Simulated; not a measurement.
A series of runs on MgF2 (Sellaite).

```xyz
6
Lattice="4.6250 0.0000 0.0000 0.0000 4.6250 0.0000 0.0000 0.0000 3.0520" Properties=species:S:1:pos:R:3 pbc="T T T"
Mg    0.0000    0.0000    0.0000
Mg    2.3125    2.3125    1.5260
F     1.4014    1.4014    0.0000
F     0.9111    3.7139    1.5260
F     3.2236    3.2236    0.0000
F     3.7139    0.9111    1.5260
```

The cell and positions come from the Crystallography Open Database and are kept as given unless a step says otherwise.

G0W0 on PBE, 4×4×6 mesh, hard PAW files, bands and screening cutoff raised together. Program: an electronic-structure code.

```
               run  1000 / bands  G0W0 gap (eV)
1122 bands, 380 eV        0.8913         11.752
 681 bands, 270 eV         1.468         11.614
 195 bands, 110 eV         5.128         11.205
```

Question: Fit the values against 1000 / bands by a straight line and predict the withheld run, 412 bands, 190 eV (1000 / bands = 2.427). How good is the prediction?

Least squares: the means are x = 2.496 and y = 11.523 eV; Σ(x − x̄)(y − ȳ) = -1.297 and Σ(x − x̄)² = 10.56, so the slope is -0.1228.

G0W0: 11.830 −0.1228 x eV, with an r.m.s. residual of 0.028 eV. It predicts 11.532 eV; the run gave 11.439 eV, a miss of −0.093 eV, 17 % of the range of the series. The form is too simple for this series.

With all rows in place the slope between neighbours lies between -0.239 and -0.08654, so the series is no line and its intercept is not to be trusted; the two rows nearest to it give 11.965 eV.

Limits: not at the basis limit.

[Paths, hosts, dates, memory and timing lines, banners, echoed tables and standing remarks are left out of the program output.]

Wall times in the study that this comes from, which may hold more runs than are used here (G0W0, PBE, MgF2, 6 atoms, k-mesh 4×4×6, cutoff 1050 eV, contour deformation), all on 1 × NVIDIA H100 80GB HBM3 (shared by up to 3 runs) with 4 threads of AMD EPYC 7R13 (Zen 3), shared host:

| empty bands | screening cutoff | wall time |
| --- | --- | --- |
| 171 | 110 eV | 21 s |
| 388 | 190 eV | 35 s |
| 657 | 270 eV | 63 s |
| 1098 | 380 eV | 2.8 min |

[Logs are printed without paths, hosts, clocks, repeated set-up lines and the standing remarks that a program may print on its own settings, such as how far it seeks lower states.]

[Runs of the session that timed out or met a known fault of the program may be left out.]

[Cells called generated may have been cut or substituted from an entry of the Crystallography Open Database or the Materials Project.]

[Hosts, paths, dates, database ids (printed as entryN), source tags and the programs' standing remarks are cut or masked in the printed files.]
